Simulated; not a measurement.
# Bilayer HfBrN: surface electronic structure, part 2 of 2

Wanted: the bands by layer, the work function or ionisation potential, and valence spectra of bilayer HfBrN. Spin–orbit coupling is left out of the bands unless a step names it.

DFT, PBEsol, plane-wave PAW, default files, scalar-relativistic.

So far, gap on the k-mesh (eV): step 3 (relaxation) 1.87.

**4. Layer-resolved bands, DOS and potential (continued)**

Window up to 4.1 eV. Shell moments, by row:

| element | shell | occupied states an atom | centre of occupied part (eV) | rms width of occupied part (eV) | centre up to the window's top (eV) | rms width up to the window's top (eV) |
| --- | --- | --- | --- | --- | --- | --- |
| Br | 4s | 1.847 | -13.88 | 2.28 | -13.77 | 2.643 |
| Br | 4p | 5.267 | -2.655 | 1.423 | -2.526 | 1.664 |
| Hf | 6s | 0.5255 | -9.209 | 5.143 | -7.757 | 6.301 |
| Hf | 6p* | 0.2484 | -5.726 | 4.8 | -3.022 | 5.847 |
| Hf | 5d | 2.591 | -5.218 | 4.104 | -1.719 | 5.285 |
| Hf | 4f | 13.99 | -11.03 | 0.4519 | -11.03 | 0.4727 |
| N | 2s | 1.417 | -12.59 | 2.08 | -12.3 | 2.998 |
| N | 2p | 4.105 | -2.86 | 1.771 | -2.543 | 2.205 |

The spectra weight each projected shell by its atomic cross section (Dirac–Hartree–Slater) and angular factor, for unpolarised light with the analyser at 60° from the beam. Broadening, on top of any smearing of the DOS itself: a Gaussian of 0.35 eV and a Lorentzian of 0.1 eV plus 0.05 times the binding energy (full widths), Fermi edge at 77 K. Each atom is damped by exp[−depth/(λ cos θ)], θ = 75° from the normal, λ from the universal curve. Curves are cut 10 eV under the photon energy, above any shell that the free atom's threshold puts out of reach, or at the lower edge of the window: 10 eV at 21.2 eV, 17.1 eV at 40.8 eV, 17.1 eV at 100 eV, 17.1 eV at 1486.7 eV and 17.1 eV at 5950 eV. A star in tables and legends marks shells that hold the states left over by the projection (0.3 % of the filled ones), a stand-in for orbitals that the files don't project on. Dipole terms alone, which is rough above 3 keV; no background, satellites or final-state effects.

Share of each shell in the spectrum's area (%), by photon energy:

| shell | 21.2 eV | 40.8 eV | 100 eV | 1486.7 eV | 5950 eV |
| --- | --- | --- | --- | --- | --- |
| Br 4s | 0.0 | 4.0 | 6.8 | 2.5 | 15.9 |
| Br 4p | 58.0 | 37.4 | 7.8 | 4.8 | 13.8 |
| Hf 5d | 18.0 | 18.7 | 1.7 | 2.3 | 8.3 |
| Hf 4f | 0.0 | 7.6 | 72.0 | 89.5 | 59.1 |
| N 2s | 0.0 | 3.9 | 3.8 | 0.7 | 1.6 |
| N 2p | 23.8 | 28.3 | 7.8 | 0.1 | 0.0 |

Regions along c: top from 20.5 to 27.8 Å, middle from 12.5 to 19.0 Å.

States with weight above 0.08 nearest the zero at K of the zone, within the window kept, -5.8 to 4.4 eV (levels that the program groups as degenerate share a row):

| E (eV) | weight, total | weight, top | weight, middle |
| --- | --- | --- | --- |
| -3.06 | 2.00 | 0.12 | 1.30 |
| -2.98 | 2.00 | 0.98 | 0.01 |
| -2.59 | 1.00 | 0.44 | 0.09 |
| -2.54 | 1.00 | 0.45 | 0.09 |
| -2.48 | 2.00 | 0.08 | 0.92 |
| -1.71 | 1.00 | 0.15 | 0.32 |
| -1.60 | 2.00 | 0.74 | 0.15 |
| -1.52 | 1.00 | 0.12 | 0.38 |
| -0.52 | 2.00 | 0.50 | 0.11 |
| 1.86 | 2.00 | 0.50 | 0.26 |

States with weight above 0.08 nearest the zero at Γ of the zone, within the window kept, -5.8 to 4.4 eV (levels that the program groups as degenerate share a row):

| E (eV) | weight, total | weight, top | weight, middle |
| --- | --- | --- | --- |
| -2.73 | 1.00 | 0.29 | 0.23 |
| -2.16 | 1.00 | 0.22 | 0.46 |
| -0.81 | 2.00 | 0.10 | 1.65 |
| -0.70 | 2.00 | 0.56 | 0.79 |
| -0.64 | 2.00 | 0.90 | 0.18 |
| -0.60 | 2.00 | 0.44 | 1.03 |
| -0.31 | 1.00 | 0.27 | 0.17 |
| 0.00 | 1.00 | 0.22 | 0.26 |
| 3.10 | 2.00 | 0.49 | 0.48 |
| 3.10 | 2.00 | 0.50 | 0.47 |

States with weight above 0.08 nearest the zero at M of the zone, within the window kept, -5.8 to 4.4 eV (levels that the program groups as degenerate share a row):

| E (eV) | weight, total | weight, top | weight, middle |
| --- | --- | --- | --- |
| -2.02 | 1.00 | 0.03 | 0.90 |
| -1.83 | 1.00 | 0.39 | 0.22 |
| -1.80 | 1.00 | 0.47 | 0.04 |
| -1.73 | 1.00 | 0.11 | 0.71 |
| -1.57 | 1.00 | 0.21 | 0.25 |
| -1.53 | 1.00 | 0.30 | 0.20 |
| -1.03 | 1.00 | 0.25 | 0.05 |
| -1.03 | 1.00 | 0.25 | 0.05 |
| -0.94 | 1.00 | 0.29 | 0.14 |
| -0.81 | 1.00 | 0.21 | 0.21 |

The largest force component on a free atom is 0.087 eV/Å. The relaxation held a dispersion term that this run leaves out, so the two needn't agree; the term doesn't enter the levels.

**5. Other settings: scf.initial_density.chi_scale = 0.3 and hamiltonian.hubbard**

This step: DFT, PBEsol, plane-wave PAW, default files, scalar-relativistic; changed: scf.initial_density.chi_scale = 0.3, hamiltonian.hubbard = {"sites": [{"species": "Hf", "l": "d", "u_eff": 8.0}], "double_counting": "fll"}.

Some settings are changed to see whether the read-outs move.

The input, input.yaml:

```yaml
crystal:
  lattice:
    - [3.5679542674, -3.0e-10, 0.0]
    - [-1.7839771335, 3.0899390353, 0.0]
    - [0.0, 0.0, 31.5883901647]
  atoms:
    - { symbol: Br, position: [0.0, 0.0, 0.7529860474] }
    - { symbol: Hf, position: [0.6666666667, 0.3333333333, 0.6909671524] }
    - { symbol: "N", position: [0.3333333333, 0.6666666667, 0.6773676162] }
    - { symbol: "N", position: [0.6666666667, 0.3333333333, 0.6229456785] }
    - { symbol: Hf, position: [0.3333333333, 0.6666666667, 0.6093540899] }
    - { symbol: Br, position: [0.0, 0.0, 0.5476038194] }
    - { symbol: Br, position: [0.3333333333, 0.6666666667, 0.4523961806] }
    - { symbol: Hf, position: [0.0, 0.0, 0.3906459101] }
    - { symbol: "N", position: [0.6666666667, 0.3333333333, 0.3770543215] }
    - { symbol: "N", position: [0.0, 0.0, 0.3226323838] }
    - { symbol: Hf, position: [0.6666666667, 0.3333333333, 0.3090328476] }
    - { symbol: Br, position: [0.3333333333, 0.6666666667, 0.2470139526] }
kpoints:
  mp_grid: { grid: [12, 12, 1] }
scf:
  occupations: { method: fermi_dirac, width: 0.02 }
  n_extra_bands: 12
  initial_density: { chi_scale: 0.3 }
hamiltonian:
  xc: pbesol
  pseudopotentials: { kind: paw }
  hubbard: { sites: [{ species: Hf, l: d, u_eff: 8.0 }], double_counting: fll }
output:
  forces: true
  write_potential: true
  volumetric_format: []
  dos:
    projected: true
    de: 0.05
    e_range: [-30, 12]
    method: { smearing: { sigma: 0.12, scheme: gaussian } }
```

Started as:

```sh
dft run input.yaml --threads 4 --pin off --max-ram 14336MiB --backend cpu --events-out ev --progress --plain --runs-dir out
```

Run time: 49 s. Hardware: 4 threads of Arm Neoverse V1, shared host; peak memory 1.4 GiB.

Numbers from this step:

```yaml
free_energy: -74844.0443 eV
fermi_energy: 6.301 eV
gap_on_the_k_mesh: 2.972 eV
share_of_occupied_states_in_no_projected_shell: 0.004 of the occupied states in the window
ionisation_potential_upper_face: 6.066 eV
upper_vacuum_level_less_the_lowest_empty_level_kohn_sham_affinity: 3.094 eV
ionisation_potential_lower_face: 6.066 eV
```

The DOS has structure finer than the step of the table below, so its rows give means over 1 eV, whole bins alone (the curve runs from -17.3 to 5.42 eV). Peaks (eV: height): total -12.5: 197; Hf 4f -12.5: 196; Br 4p -5.0: 2.29, -4.0: 6.81, -3.1: 5.75, -1.8: 8.34; N 2p -3.8: 5.77, -3.2: 6.08, -1.8: 4.53, -0.8: 6.42; Hf 5d -3.8: 2.72, -3.1: 3.30, 3.6: 1.92, 4.9: 7.53.

* holds the states left over by the projection beside any projected weight of its own. Table of DOS by E, zero at the valence-band maximum; means over each step; 7 of 9 lines; values in states/eV/cell:

| E (eV) | total | Hf 4f | Br 4p | N 2p | Hf 5d | N 2s | Hf 6s |
| --- | --- | --- | --- | --- | --- | --- | --- |
| -16 | 0.0409 | 0 | 1.7e-4 | 8.9e-5 | 1.2e-4 | 0.00493 | 0.0144 |
| -15 | 3.13 | 0.0120 | 0.0325 | 0.0141 | 0.0860 | 0.183 | 0.536 |
| -14 | 6.02 | 0.168 | 0.0306 | 0.0269 | 0.376 | 0.560 | 0.245 |
| -13 | 22.6 | 18.6 | 0.00909 | 0.0504 | 0.716 | 2.75 | 0.222 |
| -12 | 40.2 | 37.1 | 0.0206 | 0.0801 | 0.630 | 1.99 | 0.147 |
| -11 | 0.00427 | 0.00215 | 1.3e-5 | 1.3e-5 | 5.2e-4 | 0.00140 | 6.9e-5 |
| -10 | 0 | 0 | 0 | 0 | 0 | 0 | 0 |
| -9 | 0 | 0 | 0 | 0 | 0 | 0 | 0 |
| -8 | 0 | 0 | 0 | 0 | 0 | 0 | 0 |
| -7 | 0 | 0 | 0 | 0 | 0 | 0 | 0 |
| -6 | 0.163 | 3.0e-4 | 0.0480 | 0.0588 | 0.0294 | 1.1e-4 | 0.0238 |
| -5 | 4.14 | 0.00881 | 1.38 | 1.46 | 0.652 | 0.0293 | 0.473 |
| -4 | 11.4 | 0.0138 | 5.00 | 3.67 | 1.89 | 0.138 | 0.373 |
| -3 | 10.7 | 0.0176 | 4.34 | 3.78 | 2.10 | 0.0652 | 0.129 |
| -2 | 11.5 | 0.0249 | 6.59 | 3.25 | 1.33 | 0.0408 | 0.0830 |
| -1 | 8.94 | 0.0223 | 3.63 | 4.20 | 0.857 | 0.00904 | 0.0355 |
| 0 | 1.14 | 0.00289 | 0.366 | 0.670 | 0.0639 | 5.8e-4 | 0.0112 |
| 1 | 0 | 0 | 0 | 0 | 0 | 0 | 0 |
| 2 | 0 | 0 | 0 | 0 | 0 | 0 | 0 |
| 3 | 0.683 | 3.1e-4 | 0.0395 | 0.0409 | 0.544 | 0.00993 | 0.0172 |
| 4 | 3.03 | 0.00172 | 0.114 | 0.253 | 2.05 | 0.104 | 0.185 |

Side by side:

| quantity | this run | base run | difference |
| --- | --- | --- | --- |
| ionisation potential, upper face (eV) | 6.066 | 6.0556 | 0.0104 |
| upper vacuum level less the lowest empty level (Kohn–Sham affinity) (eV) | 3.0944 | 4.1902 | -1.10 |
| gap on the k-mesh (eV) | 2.9715 | 1.8655 | 1.11 |

One result that differs is the gap on the k-mesh, 2.97 eV against 1.87 eV.

The ionisation potential, upper vacuum level less the lowest empty level (Kohn–Sham affinity) and gap on the k-mesh move by 1.11 eV at most against the base run.

**6. What came out**

| Quantity | Value |
| --- | --- |
| ionisation potential | 6.06 eV |
| electron affinity (Kohn–Sham) | 4.19 eV |
| Hf 5d centre of the filled part above −10 eV, from the plotted curve, layer 3 | -3.29 eV |

The valence top of bilayer HfBrN lies 6.06 eV below the vacuum and the lowest empty level 4.19 eV. The gap on the path is indirect, from a point between K and Γ to K. At 21.2 eV the valence spectrum has its highest listed peaks within 9.55 eV at 1.9 eV (Br 4p) and 4.0 eV (Br 4p). At 1486.7 eV the valence spectrum has its highest listed peak within 13 eV at 11.0 eV (Hf 4f). The shell named is the one with most of the intensity, cross sections included, not always the one with most states there. In the main run, from 1486.7 eV towards hard X-rays the Br 4s share grows by 13 points, as its cross section falls more slowly with photon energy than those of the shells it gains on. The structure comes from a computed Materials Project entry, not from a measurement. Semilocal functionals put filled localised shells such as Hf 4f too near the top of the filled states. Spin–orbit coupling is left out, which matters for the heavy atoms here. The affinity uses the Kohn–Sham gap, which is too small, so the true affinity is lower and the true ionisation potential usually higher.

[Logs are printed without paths, hosts, clocks, repeated set-up lines and the standing remarks that a program may print on its own settings, such as how far it seeks lower states.]

[Hosts, paths, dates, database ids (printed as entryN), source tags and the programs' standing remarks are cut or masked in the printed files.]

[Maps of the electrostatic potential energy from the program leave out the sawtooth potential of an applied field or a dipole correction, so their vacuum need not be flat; work functions include it.]
